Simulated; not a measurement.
# Angle-resolved view of bilayer H-MoTe2, part 2 of 4

Aim: the bands that angle-resolved photoemission would see on bilayer H-MoTe2, and the vacuum level.

What experiments report for this system:
- Band energy, valence band top at K minus valence band top at Gamma, bilayer: 0 eV (ARPES (45 eV synchrotron); exfoliated bilayer, measured at 30-40 K; K and Gamma tops degenerate only within experimental resolution; printed as 0 without uncertainty). “Direct Measurement of the Electronic Structure and band gap nature of atomic-layer-thick 2H-MoTe2”, 2020, arxiv:2001.05894.
- Band energy, P1 minus P2 PL peak separation (P1 tentatively interlayer exciton from upper conduction band CB2 at K; compared with splitting of two lowest conduction bands at K): 33.9 meV (photoluminescence, multi-Voigt fit; exfoliated bilayer on PDMS, no applied strain; 300 K; Tentative interlayer exciton assignment; separation of overlapping fitted exciton peaks, not a direct conduction-band splitting; P1 seen only at room temperature). “Strain Induced Indirect-to-Direct Bandgap Transition, Photoluminescence Enhancement, and Linewidth Reduction in Bilayer MoTe2”, 2022, arxiv:2209.11835.
- Spin–orbit splitting, valence band splitting at K, bilayer (SOC plus interlayer coupling): 225 meV (ARPES (45 eV synchrotron), Gaussian fit of EDC; exfoliated bilayer, measured at 30-40 K; splitting combines spin-orbit and interlayer coupling; measured at a different photon energy from the monolayer). “Direct Measurement of the Electronic Structure and band gap nature of atomic-layer-thick 2H-MoTe2”, 2020, arxiv:2001.05894.

DFT, PBE, plane-wave PAW, default files, scalar-relativistic (the session's first sound run).

So far, gap on the k-mesh (eV): step 2 (the crystal that the slab is cut from) 0.760.

## (3) Relaxing the atoms

System of this step: Te2Mo. The cell holds 6 atoms: 4 Te and 2 Mo. Cell: a = 3.518 Å, b = 3.518 Å, c = 25.592 Å, α = 90.0°, β = 90.0°, γ = 120.0°. It derives from Te2Mo. How the cell was made: sheets cut from a layered crystal; 2 sheets. Regions: L1, 1 atom (1 Te); L2, 1 atom (1 Mo); L3, 1 atom (1 Te); rest, 3 atoms (2 Te and 1 Mo). Vacuum lies along c.

The cut or typed positions aren't at rest, and spectra shift with geometry, so the relaxation comes first. A dispersion term is on, which sets the spacing of the sheets.

input.yaml reads:

```yaml
crystal:
  lattice:
    - [3.5182, 0.0, 0.0]
    - [-1.7591, 3.046850576, 0.0]
    - [0.0, 0.0, 25.5919888]
  atoms:
    - { symbol: Te, position: [0.333333333, 0.666666667, 0.70693954] }
    - { symbol: Mo, position: [0.666666667, 0.333333333, 0.636503655] }
    - { symbol: Te, position: [0.333333333, 0.666666667, 0.566067769] }
    - { symbol: Te, position: [0.666666667, 0.333333333, 0.433932231] }
    - { symbol: Mo, position: [0.333333333, 0.666666667, 0.363496345] }
    - { symbol: Te, position: [0.666666667, 0.333333333, 0.29306046] }
kpoints:
  mp_grid: { grid: [6, 6, 1] }
scf:
  occupations: { method: fermi_dirac, width: 0.02 }
  n_extra_bands: 8
hamiltonian:
  xc: pbe
  pseudopotentials: { kind: paw }
  dispersion: d3bj
output:
  forces: true
  write_potential: true
  volumetric_format: []
relax:
  f_tol: 0.03
  max_steps: 45
  cell: { fix: [c, alpha, beta] }
```

On the command line:

```console
$ dft run input.yaml --threads 4 --pin off --max-ram 12288MiB --backend cpu --events-out ev --progress --plain --runs-dir out
```

Numbers of over 12 decimals in the logs are rounded to 6 here.

The program printed:

```text
[...]
Crystal: 6 atoms, lattice volume = 274.332 Å³
Basis set: ecut = 420 eV, 5347 PW (Γ), exchange–correlation on 48×48×360 points (8 copies of the dense FFT grid, shifted against one another)
Bands: 54, of which v1, the nominal top of the filled ones, is band 46 counted from 1 (45 counted from 0)
Symmetry: 12 space group operations
[...]
k-points: 7 of 36
[...]
SCF iter   1: F=—  HF=-37836.205651 eV  |F-HF|=—  |Δ(HF+E_count)|=         —  Δρ=3.53e-3  dr2=9.83e-2  ethr=1.77e-3  ⟨swp⟩=12.6  Hψ=1661  notcnv=0
[...]
SCF iter   8: F=-37836.210802 eV  HF=-37836.210802 eV  |F-HF|=3.05e-9  |Δ(HF+E_count)|=   3.10e-7  Δρ=3.65e-6  dr2=9.02e-8  ethr=1.09e-10  ⟨swp⟩=9.6  Hψ=2795  notcnv=0
SCF 1 converged in 8 iterations: F = -37836.210802 eV  dr2 = 9.02e-8
[...]
relax step   1: F+E_penalty+E_count = -37836.21080184 eV  Δ(F+E_penalty+E_count) = +0.000e0 eV  max|allowed force component| = 1.952e-1 eV/Å  Δτ_max = 0.0000 Å  P = -0.099 GPa  Ω = 274.332 Å³  fix = [c, alpha, beta]  reactions: c +0.250 GPa  (8 SCF iters, dr2 threshold 1.00e-7 eV, accepted)
Crystal: 6 atoms, lattice volume = 265.694 Å³
Basis set: ecut = 420 eV, 5179 PW (Γ), exchange–correlation on 48×48×360 points (8 copies of the dense FFT grid, shifted against one another)
[...]
iter 1 solved again at ethr=2.02e-4 eV; its pass at ethr=3.10e-3 eV (dr2=1.86e-1 eV) is discarded
[...]
SCF iter   8: F=-37836.153788 eV  HF=-37836.153788 eV  |F-HF|=2.20e-7  |Δ(HF+E_count)|=   1.76e-7  Δρ=5.77e-6  dr2=4.01e-7  ethr=6.52e-10  ⟨swp⟩=9.7  Hψ=2932  notcnv=0
SCF 2 converged in 8 iterations: F = -37836.153788 eV  dr2 = 4.01e-7
relax step   2: F+E_penalty+E_count = -37836.15378765 eV  Δ(F+E_penalty+E_count) = +5.701e-2 eV  max|allowed force component| = 6.642e-1 eV/Å  Δτ_max = 0.1912 Å  P = -0.446 GPa  Ω = 265.694 Å³  energy of the carried Pulay correction = +9.340e-4 eV  fix = [c, alpha, beta]  (8 SCF iters, dr2 threshold 6.00e-7 eV, rejected (line search))
Crystal: 6 atoms, lattice volume = 272.082 Å³
Basis set: ecut = 420 eV, 5311 PW (Γ), exchange–correlation on 48×48×360 points (8 copies of the dense FFT grid, shifted against one another)
[...]
SCF iter  11: F=-37836.223990 eV  HF=-37836.223990 eV  |F-HF|=8.00e-11  |Δ(HF+E_count)|=  4.37e-11  Δρ=6.64e-8  dr2=3.85e-11  ethr=1.00e-12  ⟨swp⟩=7.0  Hψ=1789  notcnv=0
SCF 3 converged in 11 iterations: F = -37836.223990 eV  dr2 = 3.85e-11
relax step   3: F+E_penalty+E_count = -37836.22399028 eV  Δ(F+E_penalty+E_count) = -1.319e-2 eV  max|allowed force component| = 2.402e-2 eV/Å  Δτ_max = 0.0625 Å  P = -0.149 GPa  Ω = 272.082 Å³  energy of the carried Pulay correction = +2.404e-4 eV  fix = [c, alpha, beta]  reactions: c -0.191 GPa  (11 SCF iters, accepted)
[...]
relax step   4: F+E_penalty+E_count = -37836.22486972 eV  Δ(F+E_penalty+E_count) = -8.794e-4 eV  max|allowed force component| = 4.074e-2 eV/Å  Δτ_max = 0.0205 Å  P = +0.046 GPa  Ω = 271.338 Å³  energy of the carried Pulay correction = +3.203e-4 eV  fix = [c, alpha, beta]  reactions: c +0.028 GPa  (8 SCF iters, dr2 threshold 4.11e-8 eV, accepted)
[...]
relax step   5: F+E_penalty+E_count = -37836.22501098 eV  Δ(F+E_penalty+E_count) = -1.413e-4 eV  max|allowed force component| = 1.788e-3 eV/Å  Δτ_max = 0.0060 Å  P = -0.011 GPa  Ω = 271.603 Å³  energy of the carried Pulay correction = +2.918e-4 eV  fix = [c, alpha, beta]  reactions: c -0.017 GPa  (5 SCF iters, dr2 threshold 1.04e-7 eV, accepted)
[...]
SCF iter   7: F=-37836.224695 eV  HF=-37836.224695 eV  |F-HF|=5.82e-11  |Δ(HF+E_count)|=  1.46e-11  Δρ=5.14e-8  dr2=1.49e-11  ethr=1.00e-12  ⟨swp⟩=6.9  Hψ=1978  notcnv=0
SCF 6 converged in 7 iterations: F = -37836.224695 eV  dr2 = 1.49e-11
relax step   6: F+E_penalty+E_count = -37836.22469522 eV  Δ(F+E_penalty+E_count) = +3.158e-4 eV  max|allowed force component| = 1.813e-3 eV/Å  Δτ_max = 0.0000 Å  P = -0.010 GPa  Ω = 271.603 Å³  fix = [c, alpha, beta]  reactions: c -0.016 GPa  stress off target by 7.09e-3 GPa on what of the cell is left free  SCF on the basis re-selected at this cell (its energy is not comparable with the rows above)  (7 SCF iters)
basis re-selected at this cell: Δ(F+E_penalty+E_count) = +3.158e-4 eV, ΔP = +0.000 GPa vs the last step (what re-selecting the basis moved, of the pressure what is left beyond the Pulay correction that the steps carried, after the strain that the cell walked since its last selection, with what the two solves' SCF thresholds leave and, on support functions, any second-order correction that the steps lacked; it is no m [...]
WARN: The output density's exchange-correlation potential varies sharply where the density is thin. Do not read a vacuum level from v_tot or v_xc, or from such a field of the output density. On a cell that repeats whose density bears no net charge and no dipole along the vacuum's axis use v_es (v_loc + v_h of the components); under efield.dipole_correction with no amplitude use v_es + v_field, which holds any externa [...]
SCF converged after 7 iterations
Free energy (F): -37836.224695 eV
[...]
Internal energy: -37836.224695 eV  (E = F + TS)
E sigma→0 (E₀):  -37836.224695 eV
Fermi energy:    5.243147 eV
[...]
--- Forces (eV/Å), atoms counted from 1 ---
  atom   1  Te    -0.00000000     0.00000000     0.00086394
  atom   2  Mo     0.00000000    -0.00000000    -0.00181285
  atom   3  Te    -0.00000000     0.00000000     0.00082949
  atom   4  Te     0.00000000    -0.00000000    -0.00082949
  atom   5  Mo     0.00000000     0.00000000     0.00181285
  atom   6  Te     0.00000000    -0.00000000    -0.00086394
  max |Σ_I F_I| component: 2.31e-18 eV/Å
--- Stress (GPa, compression-positive) ---
       -0.007091       0.000000       0.000000
        0.000000      -0.007091      -0.000000
       -0.000000      -0.000000      -0.016463
  P = ⅓ Tr σ = -0.0102 GPa (-0.102 kbar)
--- Band table (eV; the first three rows and the last of 7) ---
  k-point 0: bands = [... 42 lower, 3.8276, 3.8276, 3.9164, 4.8025, 7.7381, 7.7381, 7.8593, 7.8593, ... 4 higher]
  k-point 1: bands = [... 42 lower, 3.6111, 3.8832, 3.9413, 4.4180, 6.6284, 6.7460, 6.8919, 7.0562, ... 4 higher]
  k-point 2: bands = [... 42 lower, 3.5682, 3.6998, 3.9925, 4.0941, 6.0034, 6.3000, 6.3520, 6.5137, ... 4 higher]
  k-point 6: bands = [... 42 lower, 2.8519, 2.8519, 4.5341, 4.6955, 5.8336, 5.8336, 6.1141, 6.7091, ... 4 higher]
--- Relaxed structure (5 steps of the walk, 4 accepted, 1 SCFs on fresh bases) ---
  F+E_penalty+E_count = -37836.22469522 eV   max|allowed force component| = 1.813e-3 eV/Å   (the final SCF, on the basis selected at the relaxed cell)
  cell:  # Å, volume = 271.6033 Å³
    - [3.500662, 0, 0]
    - [-1.750331, 3.031662, 0]
    - [0, 0, 25.5919888]
  atoms:
    - { symbol: Te, position: [0.333333, 0.666667, 0.704723] }
    - { symbol: Mo, position: [0.666667, 0.333333, 0.633760] }
    - { symbol: Te, position: [0.333333, 0.666667, 0.562710] }
    - { symbol: Te, position: [0.666667, 0.333333, 0.437290] }
    - { symbol: Mo, position: [0.333333, 0.666667, 0.366240] }
    - { symbol: Te, position: [0.666667, 0.333333, 0.295277] }
```

The job ended after 10 s (4 threads of Arm Neoverse V1, shared host; peak memory 0.72 GiB).

Step by step:

```csv
step,energy less that of the first step (eV),largest force component (eV/Å),pressure (GPa),volume (Å³)
1,0.0000,0.1952,-0.10,274.33
2,0.0570,0.6642,-0.45,265.69
3,-0.0132,0.0240,-0.15,272.08
4,-0.0141,0.0407,0.05,271.34
5,-0.0142,0.0018,-0.01,271.60
6*,-0.0139,0.0018,-0.01,271.60
```

Relaxation steps marked * repeat the geometry before them on a plane-wave basis chosen anew for their cell, so energy and pressure can jump there. Relaxation step 2 was tried and not accepted.

The run keeps the 12 symmetry operations that it works with, so distortions that break them were not tested.

```csv
cell as run,before,after,change
a (Å),3.518,3.501,-0.5 %
b (Å),3.518,3.501,-0.5 %
```

The atoms that moved most (Å, along periodic axes as changes of fractional coordinates times the final cell, across vacuum about the mean position):

```csv
atom,dx,dy,dz,length
Te4,0.000,0.000,0.086,0.086
Te3,0.000,0.000,-0.086,0.086
Mo5,0.000,0.000,0.070,0.070
Mo2,0.000,0.000,-0.070,0.070
Te1,0.000,0.000,-0.057,0.057
Te6,0.000,0.000,0.057,0.057
```

The relaxed structure:

```xyz
6
Lattice="3.5007 0.0000 0.0000 -1.7503 3.0317 0.0000 0.0000 0.0000 25.5920" Properties=species:S:1:pos:R:3
Te    0.0000    2.0211   18.0353
Mo    1.7503    1.0106   16.2192
Te    0.0000    2.0211   14.4009
Te    1.7503    1.0106   11.1911
Mo    0.0000    2.0211    9.3728
Te    1.7503    1.0106    7.5567
```

A gap read on the k-mesh alone can miss the band edges.

Numbers from this step:

| Item | Value |
| --- | --- |
| free energy | -37836.2247 eV |
| Fermi energy | 5.243 eV |
| symmetry operations | 12 |
| pressure | -0.01021 GPa |
| gap on the k-mesh | 0.9170 eV |
| ionisation potential, upper face | 4.663 eV |
| upper vacuum level less the lowest empty level (Kohn–Sham affinity) | 3.746 eV |
| ionisation potential, lower face | 4.663 eV |

The relaxation ends with a largest force component of 0.0018 eV/Å.

## (4) Bands by layer

This is the main run. States are solved along the surface zone's path and weighed by where they lie along the normal, since photoemission sees the top layers.

input.yaml reads:

```yaml
crystal:
  lattice:
    - [3.5006622963, 0.0, 0.0]
    - [-1.7503311482, 3.0316624787, 0.0]
    - [0.0, 0.0, 25.5919888]
  atoms:
    - { symbol: Te, position: [0.3333333333, 0.6666666667, 0.7047234449] }
    - { symbol: Mo, position: [0.6666666667, 0.3333333333, 0.6337601779] }
    - { symbol: Te, position: [0.3333333333, 0.6666666667, 0.562709502] }
    - { symbol: Te, position: [0.6666666667, 0.3333333333, 0.437290498] }
    - { symbol: Mo, position: [0.3333333333, 0.6666666667, 0.3662398221] }
    - { symbol: Te, position: [0.6666666667, 0.3333333333, 0.2952765551] }
kpoints:
  mp_grid: { grid: [12, 12, 1] }
scf:
  occupations: { method: fermi_dirac, width: 0.02 }
  n_extra_bands: 9
hamiltonian:
  xc: pbe
  pseudopotentials: { kind: paw }
output:
  forces: true
  write_potential: true
  volumetric_format: []
  efg: { contact_densities: true }
  dos:
    projected: true
    de: 0.05
    e_range: [-30, 12]
    method: { smearing: { sigma: 0.12, scheme: gaussian } }
  eigenstates:
    kpoints:
      - [0.33333333, 0.33333333, 0.0]
      - [0.31666667, 0.31666667, 0.0]
      - [0.3, 0.3, 0.0]
      - [0.28333333, 0.28333333, 0.0]
      - [0.26666667, 0.26666667, 0.0]
      - [0.25, 0.25, 0.0]
      # [... 40 more points ...]
      - [0.36666667, 0.26666667, 0.0]
      - [0.35, 0.3, 0.0]
    e_range: [-8.0, 6.0]
    unfold:
      supercell_matrix: [[1, 0, 0], [0, 1, 0], [0, 0, 1]]
      layers:
        axis: 3
        edges: [0.138978, 0.401765, 0.401865, 0.598135, 0.598235, 0.861021]
```

The program printed:

```text
[...]
Crystal: 6 atoms, lattice volume = 271.603 Å³
Basis set: ecut = 420 eV, 5299 PW (Γ), exchange–correlation on 48×48×360 points (8 copies of the dense FFT grid, shifted against one another)
Bands: 55, of which v1, the nominal top of the filled ones, is band 46 counted from 1 (45 counted from 0)
Symmetry: 12 space group operations
[...]
k-points: 19 of 144
[...]
SCF iter   1: F=—  HF=-37833.369270 eV  |F-HF|=—  |Δ(HF+E_count)|=         —  Δρ=3.54e-3  dr2=1.09e-1  ethr=1.77e-3  ⟨swp⟩=11.7  Hψ=4677  notcnv=0  defer=2
[...]
SCF iter   8: F=-37833.373178 eV  HF=-37833.373178 eV  |F-HF|=7.34e-8  |Δ(HF+E_count)|=   1.42e-7  Δρ=4.12e-6  dr2=5.96e-8  ethr=1.09e-10  ⟨swp⟩=18.2  Hψ=8251  notcnv=0
SCF 1 converged in 8 iterations: F = -37833.373178 eV  dr2 = 5.96e-8
[...]
NSCF: frozen V_eff on 48 k-points
[...]
SCF converged after 8 iterations
Free energy (F): -37833.373178 eV
[...]
Internal energy: -37833.373178 eV  (E = F + TS)
E sigma→0 (E₀):  -37833.373178 eV
Fermi energy:    5.219544 eV
[...]
--- Forces (eV/Å), atoms counted from 1 ---
  atom   1  Te    -0.00000000    -0.00000000     0.15862317
  atom   2  Mo     0.00000000     0.00000000     0.06104855
  atom   3  Te    -0.00000000    -0.00000000     0.01537701
  atom   4  Te     0.00000000     0.00000000    -0.01537701
  atom   5  Mo    -0.00000000    -0.00000000    -0.06104855
  atom   6  Te     0.00000000     0.00000000    -0.15862317
  max |Σ_I F_I| component: 2.78e-17 eV/Å
[...]
atom   1  Te V_zz =   -20.822644   η = 0.0000   by run symmetry: allowed
            electrostatic potential = -8643.126895 V   contact ρ = 1468737.351429 e/Å³
  atom   2  Mo V_zz =    -6.145014   η = 0.0000   by run symmetry: allowed
            electrostatic potential = -6345.557668 V   contact ρ = 595242.643182 e/Å³
  atom   3  Te V_zz =   -17.301939   η = 0.0000   by run symmetry: allowed
            electrostatic potential = -8643.109524 V   contact ρ = 1468740.091416 e/Å³
  atom   4  Te V_zz =   -17.301939   η = 0.0000   by run symmetry: allowed
            electrostatic potential = -8643.109524 V   contact ρ = 1468740.091416 e/Å³
  atom   5  Mo V_zz =    -6.145014   η = 0.0000   by run symmetry: allowed
            electrostatic potential = -6345.557668 V   contact ρ = 595242.643182 e/Å³
  atom   6  Te V_zz =   -20.822644   η = 0.0000   by run symmetry: allowed
            electrostatic potential = -8643.126895 V   contact ρ = 1468737.351429 e/Å³
--- Band table (eV; the first three rows and the last of 19) ---
  k-point 0: bands = [... 42 lower, 3.8275, 3.8275, 3.9168, 4.8026, 7.7377, 7.7377, 7.8591, 7.8591, ... 5 higher]
  k-point 1: bands = [... 42 lower, 3.7753, 3.9141, 3.9714, 4.7595, 7.3569, 7.4454, 7.5282, 7.6106, ... 5 higher]
  k-point 2: bands = [... 42 lower, 3.6110, 3.8832, 3.9414, 4.4176, 6.6274, 6.7454, 6.8916, 7.0559, ... 5 higher]
  k-point 18: bands = [... 42 lower, 2.8515, 2.8515, 4.5320, 4.6935, 5.8337, 5.8337, 6.1137, 6.7088, ... 5 higher]
```

It took 14 s on 4 threads; peak memory 0.9 GiB.

Numbers from this step:

```
free energy                                                         : -37833.3732 eV
Fermi energy                                                        : 5.220 eV
gap on the k-mesh                                                   : 0.8741 eV
share of occupied states in no projected shell                      : 0.011 of the occupied states in the window
upper vacuum level less the lowest empty level (Kohn–Sham affinity) : 3.842 eV
gap on the path                                                     : 0.821 eV
```

A(k,E), total over k along the path and E. Zero: valence-band maximum.

Values in eV⁻¹, 12 rows by 16 columns, each cell a mean:
```
1.1 1.3 1.6 2.1 2.0 3.3 6.7 4.7 2.4 2.1 2.7 3.0 3.1 2.7 1.9 1.2
2.3 1.5 1.1 1.3 3.4 4.8 1.7 3.5 4.8 3.1 1.7 1.2 1.1 1.7 2.5 2.3
3.2 4.3 4.0 4.2 2.9 0.2 0.1 0.1 1.3 2.9 4.0 4.0 4.0 4.0 3.6 3.1
0.9 0.5 1.1 0.9 0.1 0.2 0.2 0.2 0.1 0.2 0.2 0.2 0.2 0.2 0.3 0.9
2.1 2.1 2.1 1.8 1.9 2.0 1.5 1.7 1.6 0.8 1.1 2.1 2.3 1.9 2.1 2.1
0.3 1.1 2.2 4.0 4.8 6.4 7.7 6.9 6.4 6.2 4.0 2.6 2.2 2.0 0.6 0.3
2.0 1.5 2.4 2.3 3.5 3.3 3.0 3.3 2.9 1.7 3.0 3.6 4.2 3.5 3.2 2.1
3.9 5.0 3.5 3.8 2.3 1.0 0.7 0.9 1.6 3.3 1.6 1.3 1.3 2.0 3.9 3.8
2.6 1.9 3.2 1.8 1.0 0.2 0.1 0.1 0.5 1.5 3.4 1.7 1.1 1.1 1.1 2.3
4.0 3.0 1.6 1.0 1.1 1.3 1.0 1.1 1.4 1.1 1.6 2.8 2.1 2.5 4.0 3.9
0.1 0.1 0.0 0.0 0.1 0.7 1.1 0.9 0.3 0.0 0.1 0.7 2.0 1.7 0.3 0.1
0.0 0.0 0.0 0.0 0.0 0.0 0.0 0.0 0.0 0.0 0.0 0.0 0.0 0.0 0.0 0.0
```
Columns: k along the path (Å⁻¹) from 0 to 2.83; rows upwards: E (eV) from -7.28 to 3.78.

A(k,E), top over k along the path and E. Zero: valence-band maximum.

Ten even steps from '0' (0.0 eV⁻¹) to '9' (3.8 eV⁻¹), each cell a mean:
```
122011111001210011122333322321
000111111359995321122212321000
210000001351015432111111011012
245311245400000444420000124542
113665543000000022246666664211
442222210000000000121111111344
000000000000000000000000000000
210000000011111000000000000022
223333211100000110002322233322
000002454589998656753333200000
001221235655655675222100130000
222003123355555311343333334232
000131223311111331001233322200
334432233100000134100000012332
343234410000000001432223332333
210132210000000001223100000012
433322101110001110022210001124
122100011001111011102112222331
000000000111111100000121221000
000000000000000000000000000000
000000000000000000000000000000
000000000000000000000000000000
```
Columns: k along the path (Å⁻¹) from 0 to 2.83; rows upwards: E (eV) from -7.28 to 3.78.

(Continued in part 3 of 4.)

[Logs are printed without paths, hosts, clocks, repeated set-up lines and the standing remarks that a program may print on its own settings, such as how far it seeks lower states.]

[Hosts, paths, dates, database ids (printed as entryN), source tags and the programs' standing remarks are cut or masked in the printed files.]

[Maps of the electrostatic potential energy from the program leave out the sawtooth potential of an applied field or a dipole correction, so their vacuum need not be flat; work functions include it.]
